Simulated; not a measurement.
## Magnetic state of MnO (Manganosite) from several starts

Does MnO (Manganosite) prefer parallel or opposed moments?

Method: PBE with U = 4 eV on Mn d; plane-wave spin-polarised DFT, collinear, default PAW files, self-consistent single point.

Most raw output is cut from this account.

In doubt: couplings from runs with rigid moments are approximate, which bears on exchange couplings and what follows from them.

## Step 1: The structure

It takes space group Fm-3m (No. 225, cubic). The conventional cell has a = 4.446 Å, b = 4.446 Å, c = 4.446 Å, α = 90.00°, β = 90.00°, γ = 90.00°. Mn has 6 O at 2.22 Å nearest. Nearest to O lie 6 Mn at 2.22 Å. Farther neighbours and most contacts between anions are not listed.

Structure file:

```cif
data_structure
_symmetry_space_group_name_H-M 'Fm-3m'
_symmetry_Int_Tables_number 225
_cell_length_a 4.4460
_cell_length_b 4.4460
_cell_length_c 4.4460
_cell_angle_alpha 90.000
_cell_angle_beta 90.000
_cell_angle_gamma 90.000
_cell_volume 87.88
loop_
_atom_site_label
_atom_site_type_symbol
_atom_site_symmetry_multiplicity
_atom_site_Wyckoff_symbol
_atom_site_fract_x
_atom_site_fract_y
_atom_site_fract_z
_atom_site_occupancy
Mn1 Mn 4 a 0.00000 0.00000 0.00000 1
O1 O 4 b 0.50000 0.00000 0.00000 1
```

## Step 2: Start 1: ferro +

The density is converged from the given moments; the state reached depends on that start.

All moments start parallel, the simplest order.

input.yaml reads:

```yaml
crystal:
  lattice:
    - [0.0, 2.223, 2.223]
    - [2.223, 0.0, 2.223]
    - [2.223, 2.223, 0.0]
  atoms:
    - { symbol: Mn, position: [0.0, 0.0, 0.0], spin: 4.5 }
    - { symbol: O, position: [0.5, 0.5, 0.5] }
magnetization:
  spin_polarized: true
kpoints:
  mp_grid: { grid: [10, 10, 10] }
hamiltonian:
  xc: pbe
  hubbard: { sites: [{ species: Mn, l: d, u_eff: 4.0 }] }
scf:
  occupations: { method: fermi_dirac, width: 0.05 }
  lower_state_search: "off"
checkpoint:
  write: ground.run
  compress: false
  write_wavefunctions: false
  write_every: 100000
```

Started as:

```console
dft run input.yaml --threads 2 --pin off --max-ram 5120MiB --backend cpu --events-out ev --progress --plain --runs-dir out
```

It took 2.4 s on 2 threads of Intel Xeon Platinum 8488C (Sapphire Rapids), shared host; peak memory 0.34 GiB; 3.4 s of CPU time.

Site moment by atom:

```tsv
atom	site moment (μB)
Mn1	4.28
O2	0.18
```

The run ends ferromagnetic, with moments up to 4.28 μB.

## Step 3: Run 2 (antiferro q=(0,0,1/2) +−)

Wavevectors q are in fractions of the reciprocal vectors of the first cell as typed.

Opposed moments come next; the k mesh has the same density, so that energies compare.

The cell is doubled to 4 atoms to hold this order.

input.yaml, the sections that differ from step 2:

```yaml
crystal:
  lattice:
    - [0.0, 2.223, 2.223]
    - [2.223, 0.0, 2.223]
    - [4.446, 4.446, 0.0]
  atoms:
    - { symbol: Mn, position: [0.0, 0.0, 0.0], spin: 4.5 }
    - { symbol: Mn, position: [0.0, 0.0, 0.5], spin: -4.5 }
    - { symbol: O, position: [0.5, 0.5, 0.25] }
    - { symbol: O, position: [0.5, 0.5, 0.75] }
kpoints:
  mp_grid: { grid: [10, 10, 5] }
output:
  write_density: true
  write_potential: true
  elf: true
  volumetric_format: npy
# magnetization, hamiltonian, scf, checkpoint: as in step 2
```

Run time: 4.1 s. Hardware: 2 threads; peak memory 0.49 GiB.

Site moment by atom:

```tsv
atom	site moment (μB)
Mn1	4.24
Mn2	-4.24
O3	0.00
O4	0.00
```

The run ends antiferromagnetic, with moments up to 4.24 μB, 38.3 meV an atom below the first run in free energy.

## Step 4: Run 3 (antiferro q=(0,1/2,1/2) +−)

This order needs a doubled cell of 4 atoms.

This run holds the same structure in another cell (b 3.144 → 6.288 Å, c 6.288 → 5.445 Å, α 60.0 → 30.0°, β 60.0 → 54.7°).

input.yaml, the sections that differ from step 3:

```yaml
crystal:
  lattice:
    - [0.0, 2.223, 2.223]
    - [4.446, 0.0, 4.446]
    - [4.446, 2.223, 2.223]
  atoms:
    - { symbol: Mn, position: [0.0, 0.0, 0.0], spin: 4.5 }
    - { symbol: Mn, position: [0.0, 0.5, 0.0], spin: -4.5 }
    - { symbol: O, position: [0.5, 0.0, 0.5] }
    - { symbol: O, position: [0.5, 0.5, 0.5] }
kpoints:
  mp_grid: { grid: [10, 5, 10] }
# magnetization, hamiltonian, scf, checkpoint: as in step 3
# output: removed
```

Wall time 3.5 s (2 threads); peak memory 0.47 GiB.

Site moment by atom:

```tsv
atom	site moment (μB)
Mn1	4.27
Mn2	-4.27
O3	-0.06
O4	0.06
```

The run ends antiferromagnetic, with moments up to 4.27 μB, 28.1 meV an atom below the first run in free energy.

## Step 5: Energies of the orders

Lowest of the starts tried; no proof of the ground state. Ranking, by row:

```tsv
typed order	final state	order kept	energy over the lowest (meV an atom)	energy (meV a magnetic atom)	largest moment (μB)	net moment (μB a cell)	atoms
antiferro q=(0,0,1/2) +-	antiferromagnetic	yes	0	0	4.237	0	4
antiferro q=(0,1/2,1/2) +-	antiferromagnetic	yes	10.24	20.48	4.266	0	4
ferro +	ferromagnetic	yes	38.33	76.67	4.279	5	2
```

## Step 6: Against a Heisenberg model

Couplings from a run on the lowest state (rigid moments), the nearest shells, then any above a tenth of the largest J:

```tsv
pair	distance (Å)	mean J (meV)	range within the shell (meV)
Mn–Mn	3.14	-3.86	0.16
Mn–Mn	4.45	-3.42	0
Mn–Mn	5.45	-0.0204	0.0078
Mn–Mn	6.29	-0.124	0.0064
Mn–Mn	7.03	-0.0485	0
Mn–Mn	7.70	-0.00740	0
Mn–Mn	8.32	-0.00152	0
Mn–Mn	8.89	0.00597	0
```

With E = −Σ J e·e over ordered pairs, summed pair by pair out to 9.43 Å, the orders cost (meV a magnetic atom):

```tsv
typed order	self-consistent	from the couplings
antiferro q=(0,0,1/2) +-	0.0	0.0
antiferro q=(0,1/2,1/2) +-	20.5	26.2
ferro +	76.7	90.4
```

## Step 7: Summary of results

```
lowest state found                : antiferromagnetic (typed antiferro q=(0,0,1/2) +−)
largest site moment in that state : 4.24 μB
net moment a cell in that state   : 0 μB
next state                        : antiferromagnetic, 20.5 meV a magnetic atom higher
```

**Reading.** Of the runs that finished, the antiferromagnetic state from the start «antiferro q=(0,0,1/2) +−» lies lowest, with moments up to 4.24 μB, 20 meV a magnetic atom below the next, another antiferromagnetic state. The moments on Mn change by no more than 1 % between the orders, so they keep their size. The couplings rank the orders as the self-consistent runs do; the largest miss is 13.7 meV, on an order at 76.7 meV.

Caveats: Only 3 distinct collinear end states were compared; further patterns, canted and longer-period orders are not in the ranking. The cell is a database entry; whether it is the phase that this substance takes at low temperature was not checked, so the results belong to this structure alone. The program's own search for lower states was off in the run that this rests on.

[Logs and program files are shortened in this print: banners, set-up blocks, solver, clock and traceback lines can be left out without a mark of their own.]

[Logs are printed without paths, hosts, clocks, repeated set-up lines and the standing remarks that a program may print on its own settings, such as how far it seeks lower states.]

[Hosts, paths, dates, database ids (printed as entryN), source tags and the programs' standing remarks are cut or masked in the printed files.]

[Where a cell is said to come from a database of computed structures, the database is the Materials Project.]
